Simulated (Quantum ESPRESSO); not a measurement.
# Grüneisen parameters and expansion of PbSe (Fm-3m), part 2 of 7

Aim: how the vibrations of PbSe shift with volume, and the expansion that follows.

Experimental results on record:
- heat capacity C_P per formula unit 50 J/mol/K near room temperature (given in “The role of ionized impurity scattering on the thermoelectric performances of rock salt AgPbmSnSe2+m”, 2016, arxiv:1604.03822)

Quantum ESPRESSO 7.5; DFT PBE, scalar-relativistic, plane waves, GBRV ultrasoft pseudopotentials.

So far. Step 2 (A first coarse run): The start is under 2.3 GPa at this level and looks like an insulator or semiconductor on this mesh.

### Step 3. Relaxation

The vibrations must be taken about the equilibrium of this functional, not about the starting cell, so the structure is relaxed.

The input, relax.in:

```
&control
   calculation = 'vc-relax'
   prefix = 'x'
   outdir = './tmp'
   pseudo_dir = './pseudo'
   tprnfor = .true.
   tstress = .true.
   forc_conv_thr = 2.0d-05
   etot_conv_thr = 1.0d-07
   nstep = 40
/
&system
   ibrav = 0
   nat = 2
   ntyp = 2
   ecutwfc = 40.0
   ecutrho = 240.0
   occupations = 'smearing'
   smearing = 'gaussian'
   degauss = 0.002
/
&electrons
   conv_thr = 1.0d-11
   mixing_beta = 0.7
   electron_maxstep = 100
/
&ions
/
&cell
   press_conv_thr = 0.1
/
ATOMIC_SPECIES
 Pb    207.2000  Pb.upf
 Se     78.9710  Se.upf
CELL_PARAMETERS angstrom
     0.000000000    3.060650000    3.060650000
     3.060650000    0.000000000    3.060650000
     3.060650000    3.060650000    0.000000000
ATOMIC_POSITIONS crystal
 Pb     0.000000000   0.000000000   0.000000000
 Se     0.500000000   0.500000000   0.500000000
K_POINTS automatic
 10 10 10 0 0 0
```

Run with:

```sh
$ OMP_NUM_THREADS=1 mpirun -n 4 pw.x -nk 4 -in relax.in > relax.out
```

The log of the run:

```text
[banner, memory and clock lines left out]
Program PWSCF v.7.5

     Message from routine setup:
     using ibrav=0 with symmetry is DISCOURAGED, use correct ibrav instead

     G-vector sticks info

     bravais-lattice index     =            0
     lattice parameter (alat)  =       8.1795  a.u.
     unit-cell volume          =     386.9614 (a.u.)^3
     number of atoms/cell      =            2
     number of atomic types    =            2
     number of electrons       =        20.00
     number of Kohn-Sham states=           14
     kinetic-energy cutoff     =      40.0000  Ry
     charge density cutoff     =     240.0000  Ry
     scf convergence threshold =      1.0E-11
     mixing beta               =       0.7000
     number of iterations used =            8  plain     mixing
     energy convergence thresh.=      1.0E-07
     force convergence thresh. =      2.0E-05
     press convergence thresh. =      1.0E-01
     Exchange-correlation= SLA  PW   PBE  PBE
                           (   1   4   3   4   0   0   0)
     nstep                     =           40

     celldm(1)=   8.179515  celldm(2)=   0.000000  celldm(3)=   0.000000
     celldm(4)=   0.000000  celldm(5)=   0.000000  celldm(6)=   0.000000

     crystal axes: (cart. coord. in units of alat)
               a(1) = (   0.000000   0.707107   0.707107 )
               a(2) = (   0.707107   0.000000   0.707107 )
               a(3) = (   0.707107   0.707107   0.000000 )

     reciprocal axes: (cart. coord. in units 2 pi/alat)
               b(1) = ( -0.707107  0.707107  0.707107 )
               b(2) = (  0.707107 -0.707107  0.707107 )
               b(3) = (  0.707107  0.707107 -0.707107 )

     PseudoPot. # 1 for Pb read from file:
     ./pseudo/Pb.upf
     Pseudo is Ultrasoft + core correction, Zval = 14.0
     Using radial grid of  899 points,  6 beta functions with:
                l(1) =   0
                l(2) =   0
                l(3) =   1
                l(4) =   1
                l(5) =   2
                l(6) =   2
     Q(r) pseudized with  6 coefficients,  rinner =    1.000   1.000   1.000
                                                       1.000   1.000

     PseudoPot. # 2 for Se read from file:
     ./pseudo/Se.upf
     Pseudo is Ultrasoft + core correction, Zval =  6.0
     Using radial grid of  877 points,  6 beta functions with:
                l(1) =   0
                l(2) =   0
                l(3) =   1
                l(4) =   1
                l(5) =   2
                l(6) =   2
     Q(r) pseudized with  8 coefficients,  rinner =    1.300   1.300   1.300
                                                       1.300   1.300

     atomic species   valence    mass     pseudopotential
     Pb               14.00   207.20000     Pb( 1.00)
     Se                6.00    78.97100     Se( 1.00)

     48 Sym. Ops., with inversion, found

   Cartesian axes

     site n.     atom                  positions (alat units)
         1        Pb     tau(   1) = (   0.0000000   0.0000000   0.0000000  )
         2        Se     tau(   2) = (   0.7071068   0.7071068   0.7071068  )

     number of k points=    47  Gaussian smearing, width (Ry)=  0.0020
                       cart. coord. in units 2pi/alat
        k(    1) = (   0.0000000   0.0000000   0.0000000), wk =   0.0020000
        k(    2) = (   0.0707107   0.0707107  -0.0707107), wk =   0.0160000
        k(    3) = (   0.1414214   0.1414214  -0.1414214), wk =   0.0160000
        k(    4) = (   0.2121320   0.2121320  -0.2121320), wk =   0.0160000
        k(    5) = (   0.2828427   0.2828427  -0.2828427), wk =   0.0160000
        k(    6) = (  -0.3535534  -0.3535534   0.3535534), wk =   0.0080000
        k(    7) = (   0.1414214  -0.0000000   0.0000000), wk =   0.0120000
        k(    8) = (   0.2121320   0.0707107  -0.0707107), wk =   0.0480000
        k(    9) = (   0.2828427   0.1414214  -0.1414214), wk =   0.0480000
        k(   10) = (   0.3535534   0.2121320  -0.2121320), wk =   0.0480000
        k(   11) = (  -0.2828427  -0.4242641   0.4242641), wk =   0.0480000
        k(   12) = (  -0.2121320  -0.3535534   0.3535534), wk =   0.0480000
        k(   13) = (  -0.1414214  -0.2828427   0.2828427), wk =   0.0480000
        k(   14) = (  -0.0707107  -0.2121320   0.2121320), wk =   0.0480000
        k(   15) = (   0.0000000  -0.1414214   0.1414214), wk =   0.0240000
        k(   16) = (   0.2828427  -0.0000000   0.0000000), wk =   0.0120000
[...]
Dense  grid:    24309 G-vectors     FFT dimensions: (  45,  45,  45)

     Smooth grid:    13323 G-vectors     FFT dimensions: (  36,  36,  36)

     Check: negative core charge=   -0.000003

     Initial potential from superposition of free atoms

     starting charge      19.9976, renormalised to      20.0000

     negative rho (up, down):  1.543E-02 0.000E+00
     Starting wfcs are   13 randomized atomic wfcs +    1 random wfcs

     per-process dynamical memory:    42.4 Mb

     Self-consistent Calculation

     iteration #  1     ecut=    40.00 Ry     beta= 0.70
     Davidson diagonalization with overlap
     ethr =  1.00E-02,  avg # of iterations =  3.7

     Threshold (ethr) on eigenvalues was too large:
     Diagonalizing with lowered threshold

     Davidson diagonalization with overlap
     ethr =  3.90E-04,  avg # of iterations =  1.1

     negative rho (up, down):  1.460E-02 0.000E+00

     total energy              =    -207.81053801 Ry
     estimated scf accuracy    <       0.07662315 Ry

     iteration #  2     ecut=    40.00 Ry     beta= 0.70
     Davidson diagonalization with overlap
     ethr =  3.83E-04,  avg # of iterations =  2.1

     negative rho (up, down):  1.501E-02 0.000E+00

     total energy              =    -207.82997993 Ry
     estimated scf accuracy    <       0.05016675 Ry

     iteration #  3     ecut=    40.00 Ry     beta= 0.70
     Davidson diagonalization with overlap
     ethr =  2.51E-04,  avg # of iterations =  2.0

     negative rho (up, down):  1.494E-02 0.000E+00

     total energy              =    -207.84115048 Ry
     estimated scf accuracy    <       0.00042607 Ry

     iteration #  4     ecut=    40.00 Ry     beta= 0.70
     Davidson diagonalization with overlap
     ethr =  2.13E-06,  avg # of iterations =  4.0

     negative rho (up, down):  1.496E-02 0.000E+00

     total energy              =    -207.84123001 Ry
     estimated scf accuracy    <       0.00000439 Ry

     iteration #  5     ecut=    40.00 Ry     beta= 0.70
     Davidson diagonalization with overlap
     ethr =  2.19E-08,  avg # of iterations = 10.7

[...]
k(   44) = (  -0.6966435   0.1393287   0.0000000), wk =   0.0240000
        k(   45) = (  -0.1393287  -0.4179861   0.6966435), wk =   0.0480000
        k(   46) = (  -0.0696644  -0.3483218   0.6269792), wk =   0.0480000
        k(   47) = (  -0.6966435   0.2786574   0.0000000), wk =   0.0240000

     Dense  grid:    25509 G-vectors     FFT dimensions: (  45,  45,  45)

     Smooth grid:    13803 G-vectors     FFT dimensions: (  36,  36,  36)

     Check: negative core charge=   -0.000003

     Initial potential from superposition of free atoms

     starting charge      19.9976, renormalised to      20.0000

[...]
Starting wfcs are   13 randomized atomic wfcs +    1 random wfcs

     per-process dynamical memory:    45.1 Mb

     Self-consistent Calculation

[...]
c_bands:  2 eigenvalues not converged
     c_bands:  1 eigenvalues not converged
     c_bands:  1 eigenvalues not converged
[...]
total energy              =    -207.84261924 Ry
[...]
iteration #  5     ecut=    40.00 Ry     beta= 0.70
     Davidson diagonalization with overlap
     ethr =  2.54E-08,  avg # of iterations =  9.3

[...]
total energy              =    -207.84262691 Ry
     estimated scf accuracy    <       0.00000069 Ry

     iteration #  6     ecut=    40.00 Ry     beta= 0.70
     Davidson diagonalization with overlap
     ethr =  3.43E-09,  avg # of iterations =  3.8

[...]
total energy              =    -207.84262711 Ry
     estimated scf accuracy    <       0.00000005 Ry

     iteration #  7     ecut=    40.00 Ry     beta= 0.70
     Davidson diagonalization with overlap
     ethr =  2.49E-10,  avg # of iterations =  5.5

     negative rho (up, down):  1.523E-02 0.000E+00

     total energy              =    -207.84262717 Ry
     estimated scf accuracy    <          2.5E-09 Ry

     iteration #  8     ecut=    40.00 Ry     beta= 0.70
     Davidson diagonalization with overlap
     ethr =  1.26E-11,  avg # of iterations =  5.3

     negative rho (up, down):  1.523E-02 0.000E+00

     total energy              =    -207.84262717 Ry
     estimated scf accuracy    <          1.0E-09 Ry

     iteration #  9     ecut=    40.00 Ry     beta= 0.70
     Davidson diagonalization with overlap
     ethr =  5.18E-12,  avg # of iterations =  3.3

     negative rho (up, down):  1.523E-02 0.000E+00

     total energy              =    -207.84262717 Ry
     estimated scf accuracy    <          3.0E-11 Ry

     iteration # 10     ecut=    40.00 Ry     beta= 0.70
     Davidson diagonalization with overlap
     ethr =  1.48E-13,  avg # of iterations =  6.6

     negative rho (up, down):  1.523E-02 0.000E+00

     total energy              =    -207.84262717 Ry
     estimated scf accuracy    <          1.8E-12 Ry

     iteration # 11     ecut=    40.00 Ry     beta= 0.70
     Davidson diagonalization with overlap
     ethr =  1.00E-13,  avg # of iterations =  1.5

     negative rho (up, down):  1.523E-02 0.000E+00

     total energy              =    -207.84262717 Ry
     estimated scf accuracy    <          2.3E-13 Ry

     iteration # 12     ecut=    40.00 Ry     beta= 0.70
     Davidson diagonalization with overlap
     ethr =  1.00E-13,  avg # of iterations =  1.0

     negative rho (up, down):  1.523E-02 0.000E+00

     End of self-consistent calculation

          k = 0.0000 0.0000 0.0000 (  1759 PWs)   bands (ev):

[...]
k = 0.1393-0.0000 0.0000 (  1744 PWs)   bands (ev):

[...]
k = 0.2787 0.1393-0.1393 (  1724 PWs)   bands (ev):

[...]
k = 0.3483 0.2090-0.2090 (  1727 PWs)   bands (ev):

[...]
k = 0.0000-0.1393 0.1393 (  1745 PWs)   bands (ev):

[...]
k = 0.2787-0.0000 0.0000 (  1736 PWs)   bands (ev):

[...]
k = 0.3483 0.0697-0.0697 (  1730 PWs)   bands (ev):

[...]
k = 0.4180 0.1393-0.1393 (  1736 PWs)   bands (ev):

[...]
k = 0.0000-0.2787 0.2787 (  1738 PWs)   bands (ev):

[...]
k = 0.4180 0.0000-0.0000 (  1720 PWs)   bands (ev):

[...]
k = 0.4877 0.0697-0.0697 (  1722 PWs)   bands (ev):

[...]
k = 0.5573-0.0000 0.0000 (  1736 PWs)   bands (ev):

[...]
k = 0.0000-0.5573 0.5573 (  1716 PWs)   bands (ev):

[...]
k = 0.2787 0.1393 0.0000 (  1742 PWs)   bands (ev):

[...]
k = 0.3483 0.2090-0.0697 (  1725 PWs)   bands (ev):

[...]
k = 0.4180 0.1393-0.0000 (  1725 PWs)   bands (ev):

[...]
k =-0.2090-0.4877 0.6270 (  1725 PWs)   bands (ev):

[...]
k =-0.1393-0.4180 0.5573 (  1725 PWs)   bands (ev):

[...]
k =-0.0697-0.3483 0.4877 (  1737 PWs)   bands (ev):

[...]
k = 0.0000-0.2787 0.4180 (  1722 PWs)   bands (ev):

    -9.2911  -9.2603  -9.2554  -9.2386  -9.2369  -4.7603  -0.4948   4.3179
[...]
k =-0.1393-0.5573 0.6966 (  1721 PWs)   bands (ev):

    -9.3301  -9.2690  -9.2436  -9.2296  -9.2267  -4.5671  -0.1235   3.6854
[...]
k =-0.0697-0.4877 0.6270 (  1718 PWs)   bands (ev):

    -9.3288  -9.2635  -9.2473  -9.2341  -9.2248  -4.4550  -0.2726   3.3782
[...]
k =-0.0000-0.4180 0.5573 (  1733 PWs)   bands (ev):

    -9.3174  -9.2562  -9.2514  -9.2416  -9.2270  -4.4565  -0.4672   3.5004
     4.4866   6.3237   9.8017  11.6721  12.5889  14.2787

          k =-0.6966 0.1393 0.0000 (  1720 PWs)   bands (ev):

    -9.3428  -9.2702  -9.2408  -9.2281  -9.2229  -4.4294  -0.0143   3.0269
     4.3508   5.1690  11.6360  11.7617  13.1853  13.3116

          k =-0.1393-0.4180 0.6966 (  1721 PWs)   bands (ev):

    -9.3155  -9.2569  -9.2542  -9.2395  -9.2269  -4.5091  -0.4298   3.9923
     4.0086   6.5409   9.6120  12.0413  12.0984  14.3723

          k =-0.0697-0.3483 0.6270 (  1724 PWs)   bands (ev):

    -9.3180  -9.2551  -9.2484  -9.2481  -9.2249  -4.4437  -0.4380   3.7725
     3.8504   6.7959   9.3472  12.2064  12.3408  15.1057

          k =-0.6966 0.2787 0.0000 (  1732 PWs)   bands (ev):

    -9.3264  -9.2576  -9.2500  -9.2415  -9.2229  -4.4125  -0.3046   3.3786
     3.8751   6.4654   9.8616  12.1484  12.7166  14.3915

     the Fermi energy is     7.6775 ev

!    total energy              =    -207.84262717 Ry
     estimated scf accuracy    <          1.6E-14 Ry
     smearing contrib. (-TS)   =      -0.00000000 Ry
     internal energy E=F+TS    =    -207.84262717 Ry

     The total energy is F=E-TS. E is the sum of the following terms:
     one-electron contribution =     -42.10482440 Ry
     hartree contribution      =      33.50956251 Ry
     xc contribution           =     -93.06142545 Ry
     ewald contribution        =    -106.18593983 Ry

     convergence has been achieved in  12 iterations

     negative rho (up, down):  1.523E-02 0.000E+00

     Forces acting on atoms (cartesian axes, Ry/au):

     atom    1 type  1   force =    -0.00000000    0.00000000    0.00000000
     atom    2 type  2   force =     0.00000000   -0.00000000   -0.00000000

     Total force =     0.000000     Total SCF correction =     0.000000

     Computing stress (Cartesian axis) and pressure

     negative rho (up, down):  1.523E-02 0.000E+00
          total   stress  (Ry/bohr**3)                   (kbar)     P=       -0.04
  -0.00000030  -0.00000000  -0.00000000           -0.04       -0.00       -0.00
  -0.00000000  -0.00000030  -0.00000000           -0.00       -0.04       -0.00
  -0.00000000  -0.00000000  -0.00000030           -0.00       -0.00       -0.04

     XML data file, charge density, pseudopotentials, collected wavefunctions
```

Elapsed: 52 s, on 4 MPI ranks of Arm Neoverse V1, shared host; 3.5 min of CPU time.

The steps of the relaxation:

```csv
step,energy less that of the first step (eV),largest force (eV/Å),volume (Å³)
1,0.0000,0.0000,57.34
2,-0.0084,0.0000,58.02
3,-0.0146,0.0000,58.77
4,-0.0182,0.0000,59.90
5,-0.0182,0.0000,59.96
6,-0.0182,0.0000,59.96
7,-0.0185,0.0000,59.96
```

```csv
"conventional cell, symmetrised",before,after,change
a (Å),6.121,6.213,+1.5 %
b (Å),6.121,6.213,+1.5 %
c (Å),6.121,6.213,+1.5 %
volume (Å³/atom),28.67,29.98,+4.6 %
```

Final coordinates:

```xyz
2
Lattice="0.0000 3.1066 3.1066 3.1066 0.0000 3.1066 3.1066 3.1066 0.0000" Properties=species:S:1:pos:R:3 pbc="T T T"
Pb    0.0000    0.0000    0.0000
Se    3.1066    3.1066    3.1066
```

This step gave:

```yaml
volume_per_atom: 29.98 Å³
pressure: -0.004 GPa
gap_on_the_k_mesh: 0.4336 eV
```

After the last step pw.x solved the final cell once more on a basis chosen for it, which moves the energy without moving the atoms.

(Part 2 of 7 ends here.)

[Logs are printed without paths, hosts, clocks, repeated set-up lines and the standing remarks that a program may print on its own settings, such as how far it seeks lower states.]

[Hosts, paths, dates, database ids (printed as entryN), source tags and the programs' standing remarks are cut or masked in the printed files.]

[A step with changed settings may run another functional than the one named; its input shows which.]

[Pressures of single members of a volume series are the stress at the run's cutoff; with an incomplete basis they can lie off −dE/dV of the same runs, and they are not shown converged.]
